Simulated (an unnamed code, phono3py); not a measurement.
## Heat carried by phonons in AlAs (F-43m)

Aim: the lattice thermal conductivity of AlAs against temperature, and which phonons carry it.

Experimental results on record:
- thermal conductivity 98 W/m/K near room temperature (given in “Combining the AFLOW GIBBS and Elastic Libraries to efficiently and robustly screen thermo-mechanical properties of solids”, 2017, arXiv:1611.05714)

Calculated with the unnamed code; DFT LDA, scalar-relativistic, plane waves, PAW; PAW set soft_1.

## Step 1: The starting structure

Symmetry: F-43m, No. 216, cubic system. Conventional cell: a = 5.661 Å, b = 5.661 Å, c = 5.661 Å, α = 90.00°, β = 90.00°, γ = 90.00°. Al has 4 As at 2.45 Å nearest. As has 4 Al at 2.45 Å nearest. Farther neighbours are not listed.

Coordinates:

```cif
data_structure
_symmetry_space_group_name_H-M 'F-43m'
_symmetry_Int_Tables_number 216
_cell_length_a 5.6608
_cell_length_b 5.6608
_cell_length_c 5.6608
_cell_angle_alpha 90.000
_cell_angle_beta 90.000
_cell_angle_gamma 90.000
_cell_volume 181.40
loop_
_atom_site_label
_atom_site_type_symbol
_atom_site_symmetry_multiplicity
_atom_site_Wyckoff_symbol
_atom_site_fract_x
_atom_site_fract_y
_atom_site_fract_z
_atom_site_occupancy
Al1 Al 4 a 0.00000 0.00000 0.00000 1
As1 As 4 d 0.25000 0.25000 0.75000 1
```

## Step 2: Probe on a coarse mesh

Before spending time, one coarse run tells the gap and the pressure of the starting cell.

Input file input.yaml:

```yaml
crystal:
  lattice:
    - [0.0, 2.8304, 2.8304]
    - [2.8304, 0.0, 2.8304]
    - [2.8304, 2.8304, 0.0]
  atoms:
    - { symbol: Al, position: [0.0, 0.0, 0.0] }
    - { symbol: As, position: [0.25, 0.25, 0.25] }
kpoints:
  mp_grid: { grid: [6, 6, 6] }
hamiltonian:
  xc: lda
  pseudopotentials: { kind: paw, paw: { folder: soft_1 }, xc_functional: pbe }
scf:
  occupations: { method: gaussian, width: 0.1 }
  lower_state_search: "off"
output:
  forces: true
  stress: true
  eigenvalues: true
```

Run with:

```bash
$ dft run input.yaml --threads 8 --pin off --max-ram 19456MiB --backend cpu --events-out ev --progress --plain --runs-dir out
```

Numbers of over 12 decimals in the logs are rounded to 6 here.

What it wrote:

```text
Engine: dft, aarch64-unknown-linux-gnu
Pseudopotentials: kind: paw
Pseudopotential: Al, paw, valence charge 3, recommended cutoff 420 eV (normal), soft_1/Al.paw
Pseudopotential: As, paw, valence charge 15, recommended cutoff 420 eV (normal), soft_1/As.paw
Functional definition: SPW92
  exchange = slater_x
  correlation = pw_c
Crystal: 2 atoms, lattice volume = 45.350 Å³
Basis set: ecut = 420 eV, 893 PW (Γ)
Bands: 13, of which v1, the nominal top of the filled ones, is band 9 counted from 1 (8 counted from 0)
Symmetry: 24 space group operations
Space group: F-43m (ITA 216), of the structure as read, at distance tolerance 3.6e-5 Å
k-points: 16 of 216 (time reversal used)
Non-local potential: Al, projectors of the file, l = 0: 2, l = 1: 2, l = 2: 1
Non-local potential: As, projectors of the file, l = 0: 2, l = 1: 2, l = 2: 3, l = 3: 1
PAW form: soft (Blöchl's): semilocal exchange-correlation on the pseudo side does not see the compensation charge
PAW frozen core: Al, regenerated for the run's functional, and the local potential with it (the file was generated under x = pbe(κ = 0.804, μ = 0.219515), c = pbe(β = 0.066725))
PAW frozen core: As, regenerated for the run's functional, and the local potential with it (the file was generated under x = pbe(κ = 0.804, μ = 0.219515), c = pbe(β = 0.066725))
PAW one-centre angular grid: Al, 110 points (default); XC on 64 Gauss nodes
PAW one-centre angular grid: As, 590 points (default); XC on 64 Gauss nodes
Initial density: superposition of atomic densities (chi_scale 0.1, normalization cell, long waves kept (reshape's long-wave potential 0.00 eV rms))
Initial wavefunctions: pseudopotential atomic-orbital guess
Functional: x = slater, c = lda
SCF iter   1: F=—  HF=-5287.740397 eV  |F-HF|=—  |Δ(HF+E_count)|=         —  Δρ=3.74e-2  dr2=7.66e-1  ethr=3.10e-3  ⟨swp⟩=5.2  Hψ=1227  notcnv=0
preconditioner: auto → none  [insulator: Δε(μ)=1.907 eV  Ē_g=10.123 eV  σ=0.100 eV  W_gap=1.00  n_scr=14 (ndim 8)  ℏωp=15.6 eV  f_vac=0.000  D(μ)=0.00/eV (n_scr^D=0)  ε∞_Penn≈3.4]
SCF iter   2: F=—  HF=-5287.508411 eV  |F-HF|=—  |Δ(HF+E_count)|=   2.32e-1  Δρ=1.58e-2  dr2=8.41e-2  ethr=3.10e-3  ⟨swp⟩=2.1  Hψ=423  notcnv=0
SCF iter   3: F=—  HF=-5287.483374 eV  |F-HF|=—  |Δ(HF+E_count)|=   2.50e-2  Δρ=4.27e-3  dr2=8.67e-3  ethr=4.67e-4  ⟨swp⟩=2.5  Hψ=403  notcnv=0
SCF iter   4: F=—  HF=-5287.479801 eV  |F-HF|=—  |Δ(HF+E_count)|=   3.57e-3  Δρ=9.00e-4  dr2=2.07e-4  ethr=4.82e-5  ⟨swp⟩=2.1  Hψ=346  notcnv=0
SCF iter   5: F=—  HF=-5287.479758 eV  |F-HF|=—  |Δ(HF+E_count)|=   4.31e-5  Δρ=1.70e-4  dr2=5.00e-6  ethr=1.15e-6  ⟨swp⟩=2.0  Hψ=287  notcnv=0
SCF iter   6: F=—  HF=-5287.479758 eV  |F-HF|=—  |Δ(HF+E_count)|=   2.60e-8  Δρ=2.02e-5  dr2=6.60e-8  ethr=5.56e-10  ⟨swp⟩=3.9  Hψ=1058  notcnv=0
SCF iter   7: F=-5287.479758 eV  HF=-5287.479758 eV  |F-HF|=5.16e-10  |Δ(HF+E_count)|=   1.99e-8  Δρ=8.90e-7  dr2=2.46e-10  ethr=3.67e-10  ⟨swp⟩=4.7  Hψ=837  notcnv=0
SCF 1 converged in 7 iterations: F = -5287.479758 eV  dr2 = 2.46e-10
  greatest PAW one-centre occupation: 0.999 electrons in one spin orbital (limit 2), on the As atom at site 1 (counted from 0), in its partial waves of l = 2
SCF converged after 7 iterations
Free energy (F): -5287.479758 eV
Harris-Foulkes:  -5287.479758 eV  (|F-HF|=5.16e-10)
Internal energy: -5287.479758 eV  (E = F + TS)
E sigma→0 (E₀):  -5287.479758 eV
Fermi energy:    6.542240 eV
--- Per-component energies (eV) ---
  E_band       = -277.046931
  E_kinetic    = 121.371193
  E_local      = -2387.137149  (includes V_loc(G=0)·N_el)
  E_nonlocal   = -378.967068
  E_hartree    = 1296.823452
  E_xc         = -107.756797
  E_vxc        = -103.689034  (∫ρ·V_xc dr)
  E_paw        = -2377.608269  (= ΣΔE_a)
  E_vpaw       = -122.270823  (= ΣTr[D̂ρ^β])
  E_aug_tail   = -0.000008  (compensation charges beyond the density's cutoff)
  E_ewald      = -1456.336059
  E_core_change = 2.130946  (= ΣΔE_core)
  E_smearing   = -0.000000  (= −TS)
  E_closure    = 0.000000  (closes the sum)
  Σ components = -5287.479758   (vs F -5287.479758, Δ=0.00e0)
--- Forces (eV/Å), atoms counted from 1 ---
  atom   1  Al     0.00000000    -0.00000000     0.00000000
  atom   2  As    -0.00000000    -0.00000000     0.00000000
  max |Σ_I F_I| component: 1.79e-16 eV/Å
--- Stress (GPa, compression-positive) ---
       -1.222238      -0.000000      -0.000000
       -0.000000      -1.222238       0.000000
       -0.000000       0.000000      -1.222238
  P = ⅓ Tr σ = -1.2222 GPa (-12.222 kbar)
--- Band table (eV; the first three rows and the last of 16) ---
  k-point 0: bands = [... 5 lower, -6.0397, 5.8690, 5.8690, 5.8690, 7.7166, 10.1315, 10.1315, 10.1315]
  k-point 1: bands = [... 5 lower, -5.7736, 3.7394, 5.6075, 5.6075, 8.5584, 10.5640, 10.5640, 10.9653]
  k-point 2: bands = [... 5 lower, -5.1017, 1.3543, 5.2097, 5.2097, 8.1124, 10.6996, 10.6996, 13.2219]
  k-point 15: bands = [... 5 lower, -4.0725, 0.6717, 2.9247, 3.1756, 8.9616, 9.9091, 12.9030, 13.6194]
```

It took 0.82 s on 8 threads of Arm Neoverse V2, shared host; peak memory 0.3 GiB; 1.8 s of CPU time.

The column dr2 measures how far the density is from self-consistency, as an energy; F and HF (Harris–Foulkes) agree once it is small.

This step gave:

| Item | Value |
| --- | --- |
| pressure | -1.222 GPa |
| gap on the k-mesh | 1.347 eV |
| volume per atom | 22.67 Å³/atom |

The start is under -1.2 GPa at this level and looks like an insulator or semiconductor on this mesh.

## Step 3: Finding the static equilibrium

Phonons are second derivatives about a minimum, so cell and atoms are relaxed first, inside the symmetry of the start.

input.yaml, the sections that differ from step 2:

```yaml
kpoints:
  mp_grid: { grid: [8, 8, 8] }
scf:
  occupations: { method: gaussian, width: 0.02 }
  lower_state_search: "off"
relax:
  adjacent_minimum: "off"
  f_tol: 0.005
  max_steps: 80
  cell: { stress_tol: 0.05 }
# crystal, hamiltonian, output: as in step 2
```

What it wrote:

```text
[...]
Crystal: 2 atoms, lattice volume = 45.350 Å³
Basis set: ecut = 420 eV, 893 PW (Γ)
Bands: 13, of which v1, the nominal top of the filled ones, is band 9 counted from 1 (8 counted from 0)
Symmetry: 24 space group operations
[...]
k-points: 29 of 512 (time reversal used)
[...]
SCF iter   1: F=—  HF=-5287.747976 eV  |F-HF|=—  |Δ(HF+E_count)|=         —  Δρ=3.72e-2  dr2=7.57e-1  ethr=3.10e-3  ⟨swp⟩=5.8  Hψ=2314  notcnv=0
[...]
SCF iter   7: F=-5287.491113 eV  HF=-5287.491113 eV  |F-HF|=5.69e-10  |Δ(HF+E_count)|=   2.11e-8  Δρ=9.54e-7  dr2=3.08e-10  ethr=3.83e-10  ⟨swp⟩=5.0  Hψ=1714  notcnv=0
SCF 1 converged in 7 iterations: F = -5287.491113 eV  dr2 = 3.08e-10
[...]
relax step   1: F+E_penalty+E_count = -5287.49111308 eV  Δ(F+E_penalty+E_count) = +0.000e0 eV  max|allowed force component| = 9.483e-17 eV/Å  Δτ_max = 0.0000 Å  P = -1.235 GPa  Ω = 45.350 Å³  (7 SCF iters, dr2 threshold 1.00e-7 eV, accepted)
Crystal: 2 atoms, lattice volume = 44.688 Å³
[...]
iter 1 solved again at ethr=2.16e-6 eV; its pass at ethr=3.10e-3 eV (dr2=3.90e-4 eV) is discarded
[...]
SCF iter   4: F=-5287.494118 eV  HF=-5287.494118 eV  |F-HF|=3.55e-8  |Δ(HF+E_count)|=   1.78e-6  Δρ=2.07e-5  dr2=1.17e-7  ethr=1.11e-9  ⟨swp⟩=3.3  Hψ=1631  notcnv=0
SCF 2 converged in 4 iterations: F = -5287.494118 eV  dr2 = 1.17e-7
relax step   2: F+E_penalty+E_count = -5287.49411789 eV  Δ(F+E_penalty+E_count) = -3.005e-3 eV  max|allowed force component| = 2.835e-17 eV/Å  Δτ_max = 0.0000 Å  P = -0.166 GPa  Ω = 44.688 Å³  energy of the carried Pulay correction = +8.259e-5 eV  (4 SCF iters, dr2 threshold 2.00e-7 eV, accepted)
Crystal: 2 atoms, lattice volume = 44.587 Å³
[...]
SCF iter   4: F=-5287.494182 eV  HF=-5287.494182 eV  |F-HF|=5.59e-10  |Δ(HF+E_count)|=   5.49e-8  Δρ=3.54e-6  dr2=3.13e-9  ethr=3.82e-10  ⟨swp⟩=4.0  Hψ=1203  notcnv=0
SCF 3 converged in 4 iterations: F = -5287.494182 eV  dr2 = 3.13e-9
relax step   3: F+E_penalty+E_count = -5287.49418157 eV  Δ(F+E_penalty+E_count) = -6.368e-5 eV  max|allowed force component| = 3.220e-17 eV/Å  Δτ_max = 0.0000 Å  P = +0.005 GPa  Ω = 44.587 Å³  energy of the carried Pulay correction = +9.530e-5 eV  (4 SCF iters, dr2 threshold 6.88e-8 eV, accepted)
[...]
SCF iter   4: F=-5287.494093 eV  HF=-5287.494093 eV  |F-HF|=1.82e-11  |Δ(HF+E_count)|=  1.26e-10  Δρ=4.12e-7  dr2=1.63e-11  ethr=1.00e-12  ⟨swp⟩=4.3  Hψ=1780  notcnv=0
SCF 4 converged in 4 iterations: F = -5287.494093 eV  dr2 = 1.63e-11
relax step   4: F+E_penalty+E_count = -5287.49409272 eV  Δ(F+E_penalty+E_count) = +8.886e-5 eV  max|allowed force component| = 3.325e-17 eV/Å  Δτ_max = 0.0000 Å  P = +0.002 GPa  Ω = 44.587 Å³  stress off target by 1.91e-3 GPa  SCF on the basis re-selected at this cell (its energy is not comparable with the rows above)  (4 SCF iters)
basis re-selected at this cell: Δ(F+E_penalty+E_count) = +8.886e-5 eV, ΔP = -0.003 GPa vs the last step (what re-selecting the basis moved, of the pressure what is left beyond the Pulay correction that the steps carried, after the strain that the cell walked since its last selection, with what the two solves' SCF thresholds leave and, on support functions, any second-order correction that the steps lacked; it is no m [...]
SCF converged after 4 iterations
Free energy (F): -5287.494093 eV
[...]
Internal energy: -5287.494093 eV  (E = F + TS)
E sigma→0 (E₀):  -5287.494093 eV
Fermi energy:    6.707099 eV
[...]
--- Stress (GPa, compression-positive) ---
        0.001913       0.000000       0.000000
        0.000000       0.001913       0.000000
        0.000000       0.000000       0.001913
  P = ⅓ Tr σ = 0.0019 GPa (0.019 kbar)
--- Band table (eV; the first three rows and the last of 29) ---
  k-point 0: bands = [... 5 lower, -5.9580, 6.0452, 6.0452, 6.0452, 8.0291, 10.3419, 10.3419, 10.3419]
  k-point 1: bands = [... 5 lower, -5.8029, 4.5865, 5.8826, 5.8826, 8.7979, 10.6260, 10.6260, 10.7304]
  k-point 2: bands = [... 5 lower, -5.3724, 2.6026, 5.5623, 5.5623, 8.6131, 10.9623, 10.9623, 12.4703]
  k-point 28: bands = [... 5 lower, -3.9273, 0.9120, 2.7924, 3.1611, 10.3065, 11.7059, 11.7313, 12.0531]
--- Relaxed structure (3 steps of the walk, 3 accepted, 1 SCFs on fresh bases) ---
  F+E_penalty+E_count = -5287.49409272 eV   max|allowed force component| = 3.325e-17 eV/Å   (the final SCF, on the basis selected at the relaxed cell)
  cell:  # Å, volume = 44.5866 Å³
    - [0, 2.814437, 2.814437]
    - [2.814437, 0, 2.814437]
    - [2.814437, 2.814437, 0]
  atoms:
    - { symbol: Al, position: [0, 0, 0] }
    - { symbol: As, position: [0.25, 0.25, 0.25] }
```

The job ended after 1.4 s (8 threads; peak memory 0.35 GiB; 7.6 s of CPU time).

Step by step:

```csv
step,energy less that of the first step (eV),largest force component (eV/Å),pressure (GPa),volume (Å³)
1,0.0000,0.0000,-1.23,45.35
2,-0.0030,0.0000,-0.17,44.69
3,-0.0031,0.0000,0.00,44.59
4*,-0.0030,0.0000,0.00,44.59
```

Relaxation steps marked * repeat the geometry before them on a plane-wave basis chosen anew for their cell, so energy and pressure can jump there.

Forces are held to the 24 operations that the run works with; a distortion that breaks them can't arise in this run.

```csv
"conventional cell, symmetrised",before,after,change
a (Å),5.661,5.629,-0.6 %
b (Å),5.661,5.629,-0.6 %
c (Å),5.661,5.629,-0.6 %
volume (Å³/atom),22.67,22.29,-1.7 %
```

Final coordinates:

```
Al As
1.0
     0.00000    2.81444    2.81444
     2.81444    0.00000    2.81444
     2.81444    2.81444    0.00000
Al As
1 1
Direct
  0.00000 0.00000 0.00000
  0.25000 0.25000 0.25000
```

This step gave:

| Item | Value |
| --- | --- |
| pressure | 0.001913 GPa |
| gap on the k-mesh | 1.324 eV |
| volume per atom | 22.29 Å³/atom |

The relaxation ends with a pressure of 0.00 GPa.

## Step 4: Tight relaxation

The relaxation is repeated with tighter thresholds on force and stress, since phonons are sensitive to what is left; a change of mesh or smearing in the input moves the cell too.

input.yaml, the sections that differ from step 3:

```yaml
crystal:
  lattice:
    - [0.0, 2.814436708, 2.814436708]
    - [2.814436708, 0.0, 2.814436708]
    - [2.814436708, 2.814436708, 0.0]
  atoms:
    - { symbol: Al, position: [0.0, 0.0, 0.0] }
    - { symbol: As, position: [0.25, 0.25, 0.25] }
kpoints:
  mp_grid: { grid: [9, 9, 9] }
scf:
  occupations: { method: fixed }
  lower_state_search: "off"
relax:
  adjacent_minimum: "off"
  f_tol: 0.001
  max_steps: 60
  cell: { stress_tol: 0.01 }
# hamiltonian, output: as in step 3
```

What it wrote:

```text
[...]
Crystal: 2 atoms, lattice volume = 44.587 Å³
Basis set: ecut = 420 eV, 893 PW (Γ)
Bands: 13, of which v1, the nominal top of the filled ones, is band 9 counted from 1 (8 counted from 0)
Symmetry: 24 space group operations
[...]
k-points: 35 of 729 (time reversal used)
[...]
k-point 34: bands = [... 5 lower, -3.9821, 0.9234, 2.7455, 3.4281, 10.0956, 11.2617, 11.4727, 13.2262]
--- Relaxed structure (1 steps of the walk, 1 accepted, 1 SCFs on fresh bases) ---
[...]
cell:  # Å, volume = 44.5866 Å³
    - [0.0, 2.814436708, 2.814436708]
    - [2.814436708, 0.0, 2.814436708]
    - [2.814436708, 2.814436708, 0.0]
  atoms:
    - { symbol: Al, position: [0.0, 0.0, 0.0] }
    - { symbol: As, position: [0.25, 0.25, 0.25] }
[key lines of the parts left out:]
SCF converged after 5 iterations
Free energy (F): -5287.495204 eV
Fermi energy:    6.044503 eV
P = ⅓ Tr σ = 0.0023 GPa (0.023 kbar)
```

It took 0.89 s on 8 threads; peak memory 0.35 GiB.

Little changed from the start: no atom moved by 0.005 Å and no cell edge by 0.1 %.

Numbers from this step:

- pressure: 0.002275 GPa
- gap on the k-mesh: 1.395 eV

The residual pressure is 0.0023 GPa, small enough for phonons.

## Step 5: A faulty attempt

This input was changed on purpose, to see how the program answers.

input.yaml, the sections that differ from step 4:

```yaml
kpoints:
  mp_grid: { grid: [6, 6, 6] }
scf:
  occupations: { method: fixed }
  lower_state_search: "off"
  max_iter: 80
output:
  eigenvalues: true
phonons:
  supercell: [2, 2, 2]
  dielectric: false
  third_order: { supercell: [2, 2, 2], pair_cutoff: 1.0 }
  lattice_thermal_conductivity:
    qmesh: [9, 9, 9]
    temperatures: [300]
    isotope_mass_variance: [{ species: Al, variance: 0.0 }, { species: As, variance: 0.0 }]
# crystal, hamiltonian: as in step 4
# relax: removed
```

What it wrote:

```text
Error: invalid value for `phonons.third_order.pair_cutoff`: 1.0000 Å reaches no neighbour of site 0 of the crystal (counted from 0; the nearest site to it is 2.4374 Å away), so of that site only on-site third-order constants would be kept, which the sum rule sets to zero whatever the forces; raise pair_cutoff past that separation, and enlarge phonons.third_order.supercell if that is not below half its shortest translation
```

The job ended after 0.08 s (8 threads; peak memory 0.093 GiB).

The program refused the input before any cycle.

The program's message: “Error: invalid value for `phonons.third_order.pair_cutoff`: 1.0000 Å reaches no neighbour of site 0 of the crystal (counted from 0; the nearest site to it is 2.4374 Å away), so of that site only on-si …”

The fault put into the input: a pair cutoff that reaches no neighbour.

(Part 1 of 4 ends here.)

[Logs are printed without paths, hosts, clocks, repeated set-up lines and the standing remarks that a program may print on its own settings, such as how far it seeks lower states.]

[Hosts, paths, dates, database ids (printed as entryN), source tags and the programs' standing remarks are cut or masked in the printed files.]

[A step with changed settings may run another functional than the one named; its input shows which.]

[Pressures of single members of a volume series are the stress at the run's cutoff; with an incomplete basis they can lie off −dE/dV of the same runs, and they are not shown converged.]
